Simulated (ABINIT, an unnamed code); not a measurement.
# AlAs (F-43m): G0W0 on several meshes in ABINIT

Wanted: mesh dependence and cost of G0W0 for AlAs (F-43m).

Main program and level: ABINIT 10.8.3; PBE and many-body steps on it, plane waves.

## (1) Set-up

The structure is cubic, space group F-43m (No. 216). The conventional cell has a = 5.661 Å, b = 5.661 Å, c = 5.661 Å, α = 90.00°, β = 90.00°, γ = 90.00°. Nearest to Al lie 4 As at 2.45 Å. Nearest to As lie 4 Al at 2.45 Å. Farther neighbours are not listed.

The cell and positions come from the Crystallography Open Database and are kept as given unless a step says otherwise.

## (2) Empty states on the mesh, 6×6×6 mesh, 424 bands

This step: ABINIT 10.8.3; DFT, PBE, plane waves, norm-conserving pseudopotentials.

The sums over transitions need many empty states on a uniform mesh; this step solves for them.

Contents of run.abi:

```
acell 3*1.0 Angstrom
rprim 
  0.000000000000 2.830400000000 2.830400000000
  2.830400000000 0.000000000000 2.830400000000
  2.830400000000 2.830400000000 -0.000000000000
ntypat 2
znucl 13 33
natom 2
typat 1 2
xred 
  0.000000000000 0.000000000000 0.000000000000
  0.250000000000 0.250000000000 0.250000000000
pp_dirpath "pseudos"
pseudos "Al.upf, As.upf"
ecut 38
ngkpt 6 6 6
nshiftk 1
shiftk 0 0 0
kptopt 1
chksymbreak 0
irdden 1
istwfk *1
nband 424
prtvol 0
optdriver 6
gwr_task "HDIAGO"
paral_kgb 0
occopt 1
indata_prefix "in"
outdata_prefix "out"
tmpdata_prefix "tmp"
```

Started as:

```bash
> OMP_NUM_THREADS=1 mpirun -n 4 abinit run.abi > log
```

The program printed:

```text
.Version 10.8.3 of ABINIT. v10.8.2 released Aug 2026.

 Symmetries : space group F-4 3 m (#216); Bravais cF (face-center cubic)
[... echo of the input left out ...]
== DATASET  1 ==================================================================
-   mpi_nproc: 4, omp_nthreads: 1 (-1 if OMP is not activated)

--- !DatasetInfo
iteration_state: {dtset: 1, }
dimensions: {natom: 2, nkpt: 16, mband: 424, nsppol: 1, nspinor: 1, nspden: 1, mpw: 3479, }
cutoff_energies: {ecut:  38.0, pawecutdg:  -1.0, }
[...]
Indirect band gap semiconductor
 Fundamental gap:     1.436 (eV)
   VBM:     3.572 (eV) at k: [ 0.0000E+00,  0.0000E+00,  0.0000E+00]
   CBM:     5.009 (eV) at k: [ 5.0000E-01,  5.0000E-01,  0.0000E+00]
 Direct gap:         2.045 (eV) at k: [ 0.0000E+00,  0.0000E+00,  0.0000E+00]

== END DATASET(S) ==============================================================
================================================================================

 -outvars: echo values of variables after computation  --------
           etotal      0.0000000000E+00
            nband         424
             nkpt          16
          spgroup         216
 [... the other variables as echoed above ...]

 Calculation completed.
```

It took 2.2 min on 4 MPI ranks of Arm Neoverse V1, shared host; peak memory 2.8 GiB.

Numbers from this step:

```yaml
gap: 1.436 eV
k_of_the_valence_top: 0, 0, 0
k_of_the_conduction_bottom: 0.5, 0.5, 0
least_direct_gap: 2.045 eV
k_points_computed: 16
lowest_point_of_the_top_converged_band_above_the_valence_top: 236.7813 eV
```

On this mesh the gap is 1.436 eV.

The density comes from a self-consistent run that is not shown.

## (3) Screening, 6×6×6 mesh, 175 bands, screening to 212.2 eV

The RPA dielectric matrix is built and inverted for each q.

This step: RPA screening on PBE, plane waves, norm-conserving pseudopotentials.

run.abi: that of step 2 with these lines changed.

```diff
@@ -20,10 +20,11 @@
 chksymbreak 0
-irdden 1
 istwfk *1
-nband 424
-prtvol 0
-optdriver 6
-gwr_task "HDIAGO"
-paral_kgb 0
 occopt 1
+irdwfk 1
+optdriver 3
+nband 175
+ecuteps 7.8
+inclvkb 2
+awtr 1
+symchi 1
 indata_prefix "in"
```

The program printed:

```text
.Version 10.8.3 of ABINIT. v10.8.2 released Aug 2026.

 Symmetries : space group F-4 3 m (#216); Bravais cF (face-center cubic)
[... echo of the input left out ...]
== DATASET  1 ==================================================================
-   mpi_nproc: 4, omp_nthreads: 1 (-1 if OMP is not activated)

--- !DatasetInfo
iteration_state: {dtset: 1, }
dimensions: {natom: 2, nkpt: 16, mband: 175, nsppol: 1, nspinor: 1, nspden: 1, mpw: 3479, }
cutoff_energies: {ecut:  38.0, pawecutdg:  -1.0, }
electrons: {nelect:   1.80000000E+01, charge:   0.00000000E+00, occopt:   1.00000000E+00, tsmear:   1.00000000E-02, }

 SCREENING: Calculation of the susceptibility and dielectric matrices

 Based on a program developped by R.W. Godby, V. Olevano, G. Onida, and L. Reining.
 Incorporated in ABINIT by V. Olevano, G.-M. Rignanese, and M. Torrent.
.Using double precision arithmetic ; gwpc =  8

[... cell and pseudopotentials left out ...]
--------------------------------------------------------------------------------

 ==== K-mesh for the wavefunctions ====
 Number of points in the irreducible wedge :    16
[... list of points left out ...]
 Together with 24 symmetry operations and time-reversal symmetry
 yields   216 points in the full Brillouin Zone.

 ==== Q-mesh for the screening function ====
 Number of points in the irreducible wedge :    16
[... list of points left out ...]
 Together with 24 symmetry operations and time-reversal symmetry
 yields   216 points in the full Brillouin Zone.

 setmesh: FFT mesh size selected  =    32x   32x   32
          total number of points  =        32768

 vcoul_init : cutoff-mode = AUXILIARY_FUNCTION
 q-points for optical limit:   1
     1)      0.000010    0.000020    0.000030

- screening: taking advantage of time-reversal symmetry
- Maximum band index for partially occupied states nbvw = 9
- Remaining bands to be divided among processors   nbcw = 166
- Number of bands treated by each node ~41

 Number of electrons calculated from density =   18.0000; Expected =   18.0000
 average of density, n =  0.058817
 r_s =    1.5952
 omega_plasma =   23.3941 [eV]

 calculating chi0 at frequencies [eV] :
  1    0.000000E+00    0.000000E+00
  2    0.000000E+00    2.339413E+01

--------------------------------------------------------------------------------
  q-point number  1        q = ( 0.000000, 0.000000, 0.000000) [r.l.u.]
--------------------------------------------------------------------------------
[... chi0 elements left out ...]
 For q-point:  0.000010 0.000020 0.000030
  dielectric constant =  10.1410
  dielectric constant without local fields =  11.5039

  Average fulfillment of the sum rule on Im[epsilon] for q-point    1 :     82.30  [%]
[... wings left out ...]
  q-point number  2        q = ( 0.166667, 0.000000, 0.000000) [r.l.u.]
--------------------------------------------------------------------------------
[... chi0 elements left out ...]
  Average fulfillment of the sum rule on Im[epsilon] for q-point    2 :     98.97  [%]

 [... 14 further q-points ...]
```

Run time: 5.3 min. Hardware: 4 MPI ranks; peak memory 2.3 GiB; 21 min of CPU time.

This step gave:

```yaml
eps_infinity_with_local_fields_on_this_mesh_along_the_program_s_q_direction: 10.14
the_same_without_local_fields: 11.50
plasma_frequency: 23.39 eV
plane_waves_in_the_screening_matrix: 331
```

Local fields lower ε∞ by 12 %.

## (4) 6×6×6

The self-energy is evaluated for the states that the input lists, and the levels follow from it, in one-shot runs by the linearised quasiparticle equation.

This step: G0W0 on PBE, plane waves, norm-conserving pseudopotentials.

run.abi: that of step 3 with these lines changed.

```diff
@@ -23,8 +23,17 @@
 irdwfk 1
-optdriver 3
+optdriver 4
 nband 175
+gwcalctyp 0
+ecutsigx 38
+symsigma 1
+nkptgw 2
+kptgw 
+  0.0000000000 0.0000000000 0.0000000000
+  0.5000000000 0.5000000000 0.0000000000
+bdgw 
+  7 13
+  8 11
 ecuteps 7.8
-inclvkb 2
-awtr 1
-symchi 1
+irdscr 1
+ppmodel 1
 indata_prefix "in"
```

The program printed:

```text
.Version 10.8.3 of ABINIT. v10.8.2 released Aug 2026.

 Symmetries : space group F-4 3 m (#216); Bravais cF (face-center cubic)
[... echo of the input left out ...]
== DATASET  1 ==================================================================
-   mpi_nproc: 4, omp_nthreads: 1 (-1 if OMP is not activated)

--- !DatasetInfo
iteration_state: {dtset: 1, }
dimensions: {natom: 2, nkpt: 16, mband: 175, nsppol: 1, nspinor: 1, nspden: 1, mpw: 3479, }
cutoff_energies: {ecut:  38.0, pawecutdg:  -1.0, }
electrons: {nelect:   1.80000000E+01, charge:   0.00000000E+00, occopt:   1.00000000E+00, tsmear:   1.00000000E-02, }

 SIGMA: Calculation of the GW corrections

 Based on a program developped by R.W. Godby, V. Olevano, G. Onida, and L. Reining.
 Incorporated in ABINIT by V. Olevano, G.-M. Rignanese, and M. Torrent.
.Using double precision arithmetic ; gwpc =  8

[... cell and pseudopotentials left out ...]
--------------------------------------------------------------------------------

 ==== K-mesh for the wavefunctions ====
 Number of points in the irreducible wedge :    16
[... list of points left out ...]
 Together with 24 symmetry operations and time-reversal symmetry
 yields   216 points in the full Brillouin Zone.

 ==== Q-mesh for screening function ====
 Number of points in the irreducible wedge :    16
[... list of points left out ...]
 Together with 24 symmetry operations and time-reversal symmetry
 yields   216 points in the full Brillouin Zone.

 vcoul_init : cutoff-mode = AUXILIARY_FUNCTION
 q-points for optical limit:   1
     1)      0.000010    0.000020    0.000030
 setmesh: FFT mesh size selected  =    45x   45x   45
          total number of points  =        91125

 Number of electrons calculated from density =   18.0000; Expected =   18.0000
 average of density, n =  0.058817
 r_s =    1.5952
 omega_plasma =   23.3941 [eV]

 === KS Band Gaps ===
  >>>> For spin  1
   Minimum direct gap =   2.0450 [eV], located at k-point      :   0.0000  0.0000  0.0000
   Fundamental gap    =   1.4364 [eV], Top of valence bands at :   0.0000  0.0000  0.0000
                                       Bottom of conduction at :   0.5000  0.5000  0.0000
 SIGMA fundamental parameters:
 PLASMON POLE MODEL  1
 number of plane-waves for SigmaX                 3479
 number of plane-waves for SigmaC and W            331
 number of plane-waves for wavefunctions          3479
 number of bands                                   175
 number of independent spin polarizations            1
 number of spinorial components                      1
 number of k-points in IBZ                          16
 number of q-points in IBZ                          16
 number of symmetry operations                      24
 number of k-points in BZ                          216
 number of q-points in BZ                          216
 number of frequencies for dSigma/dE                 9
 frequency step for dSigma/dE [eV]                0.25
 number of omega for Sigma on real axis              0
 max omega for Sigma on real axis  [eV]           0.00
 zcut for avoiding poles [eV]                     0.10

 EPSILON^-1 parameters (SCR file):
 dimension of the eps^-1 matrix on file            331
 dimension of the eps^-1 matrix used               331
 number of plane-waves for wavefunctions          3479
 number of bands                                   175
 number of q-points in IBZ                          16
 number of frequencies                               2
 number of real frequencies                          1
 number of imag frequencies                          1

 matrix elements of self-energy operator (all in [eV])

 Perturbative Calculation

--- !SelfEnergy_ee
iteration_state: {dtset: 1, }
kpoint     : [   0.000,    0.000,    0.000, ]
spin       : 1
KS_gap     :    2.045
QP_gap     :    3.101
Delta_QP_KS:    1.056
data: !SigmaeeData |
     Band     E0 <VxcDFT>   SigX SigC(E0)      Z dSigC/dE  Sig(E)    E-E0       E
        7   3.572 -12.465 -15.110   1.161   0.782  -0.279 -13.626  -1.160   2.412
        8   3.572 -12.465 -15.110   1.161   0.782  -0.279 -13.626  -1.160   2.412
        9   3.572 -12.465 -15.110   1.161   0.782  -0.279 -13.626  -1.160   2.412
       10   5.617 -11.525  -7.852  -3.805   0.791  -0.264 -11.629  -0.105   5.513
       11   7.866  -9.431  -4.948  -4.362   0.780  -0.282  -9.336   0.095   7.961
       12   7.866  -9.431  -4.948  -4.362   0.780  -0.282  -9.336   0.095   7.961
       13   7.866  -9.431  -4.948  -4.362   0.780  -0.282  -9.336   0.095   7.961

--- !SelfEnergy_ee
iteration_state: {dtset: 1, }
kpoint     : [   0.500,    0.500,    0.000, ]
spin       : 1
KS_gap     :    3.609
QP_gap     :    4.684
Delta_QP_KS:    1.075
data: !SigmaeeData |
     Band     E0 <VxcDFT>   SigX SigC(E0)      Z dSigC/dE  Sig(E)    E-E0       E
        8   1.400 -11.210 -14.560   1.839   0.764  -0.308 -12.365  -1.154   0.245
        9   1.400 -11.210 -14.560   1.839   0.764  -0.308 -12.365  -1.154   0.245
       10   5.009  -8.331  -4.737  -3.693   0.800  -0.250  -8.411  -0.079   4.929
       11   5.873  -8.984  -5.211  -3.742   0.798  -0.253  -8.960   0.024   5.898

== END DATASET(S) ==============================================================
================================================================================

 -outvars: echo values of variables after computation  --------
           etotal      0.0000000000E+00
            nband         175
             nkpt          16
          spgroup         216
 [... the other variables as echoed above ...]

 Calculation completed.
```

It took 57 s on 4 MPI ranks; peak memory 2.4 GiB; 3.8 min of CPU time.

Numbers from this step:

* G0W0 gap on the points computed: 2.517 eV
* starting gap on the mesh: 1.436 eV
* k of the valence top: 0, 0, 0
* k of the conduction bottom: 0.5, 0.5, 0
* Z at the valence top: 0.782
* Z at the conduction bottom: 0.8
* least direct G0W0 gap on the computed points: 3.101 eV

The gap on the mesh goes from 1.44 eV to 2.52 eV, a correction of +1.08 eV.

## (5) Empty states on the mesh, 4×4×4 mesh, 183 bands

This step: DFT, PBE, plane waves, norm-conserving pseudopotentials.

run.abi: that of step 4 with these lines changed.

```diff
@@ -15,3 +15,3 @@
 ecut 38
-ngkpt 6 6 6
+ngkpt 4 4 4
 nshiftk 1
@@ -20,20 +20,10 @@
 chksymbreak 0
+irdden 1
 istwfk *1
+nband 183
+prtvol 0
+optdriver 6
+gwr_task "HDIAGO"
+paral_kgb 0
 occopt 1
-irdwfk 1
-optdriver 4
-nband 175
-gwcalctyp 0
-ecutsigx 38
-symsigma 1
-nkptgw 2
-kptgw 
-  0.0000000000 0.0000000000 0.0000000000
-  0.5000000000 0.5000000000 0.0000000000
-bdgw 
-  7 13
-  8 11
-ecuteps 7.8
-irdscr 1
-ppmodel 1
 indata_prefix "in"
```

The program printed:

```text
[banner, memory and clock lines left out]
.Version 10.8.3 of ABINIT. v10.8.2 released Aug 2026.

 Symmetries : space group F-4 3 m (#216); Bravais cF (face-center cubic)
[... echo of the input left out ...]
== DATASET  1 ==================================================================
-   mpi_nproc: 4, omp_nthreads: 1 (-1 if OMP is not activated)

--- !DatasetInfo
iteration_state: {dtset: 1, }
dimensions: {natom: 2, nkpt: 8, mband: 183, nsppol: 1, nspinor: 1, nspden: 1, mpw: 3479, }
cutoff_energies: {ecut:  38.0, pawecutdg:  -1.0, }
[...]
Integrated=    1.8000E+01

 === KS gaps after direct diagonalization ===
 Indirect band gap semiconductor
 Fundamental gap:     1.436 (eV)
   VBM:     3.572 (eV) at k: [ 0.0000E+00,  0.0000E+00,  0.0000E+00]
   CBM:     5.009 (eV) at k: [ 5.0000E-01,  5.0000E-01,  0.0000E+00]
 Direct gap:         2.045 (eV) at k: [ 0.0000E+00,  0.0000E+00,  0.0000E+00]

== END DATASET(S) ==============================================================

 -outvars: echo values of variables after computation  --------
           etotal      0.0000000000E+00
            nband         183
             nkpt           8
          spgroup         216
 [... the other variables as echoed above ...]

 Calculation completed.
```

Run time: 66 s. Hardware: 4 MPI ranks; peak memory 2.9 GiB; 4.4 min of CPU time.

Numbers from this step:

```
gap                                                           : 1.436 eV
k of the valence top                                          : 0, 0, 0
k of the conduction bottom                                    : 0.5, 0.5, 0
least direct gap                                              : 2.045 eV
k points computed                                             : 8
lowest point of the top converged band, above the valence top : 126.7489 eV
```

On this mesh the gap is 1.436 eV.

(Part 1 of 2 ends here.)

[Paths, hosts, dates, memory and timing lines, banners, echoed tables and standing remarks are left out of the program output.]

[Logs are printed without paths, hosts, clocks, repeated set-up lines and the standing remarks that a program may print on its own settings, such as how far it seeks lower states.]

[Runs of the session that timed out or met a known fault of the program may be left out.]

[Hosts, paths, dates, database ids (printed as entryN), source tags and the programs' standing remarks are cut or masked in the printed files.]

[G0W0 gaps are taken among the corrected bands and points alone; a level outside them can change the order at an edge.]

[Where the unnamed code stands beside ABINIT at settings called matched, ABINIT's density can come from a denser mesh and the files from another edition; pairs whose starting gaps differed by over 0.03 eV were left out, so agreement reads better than it is.]
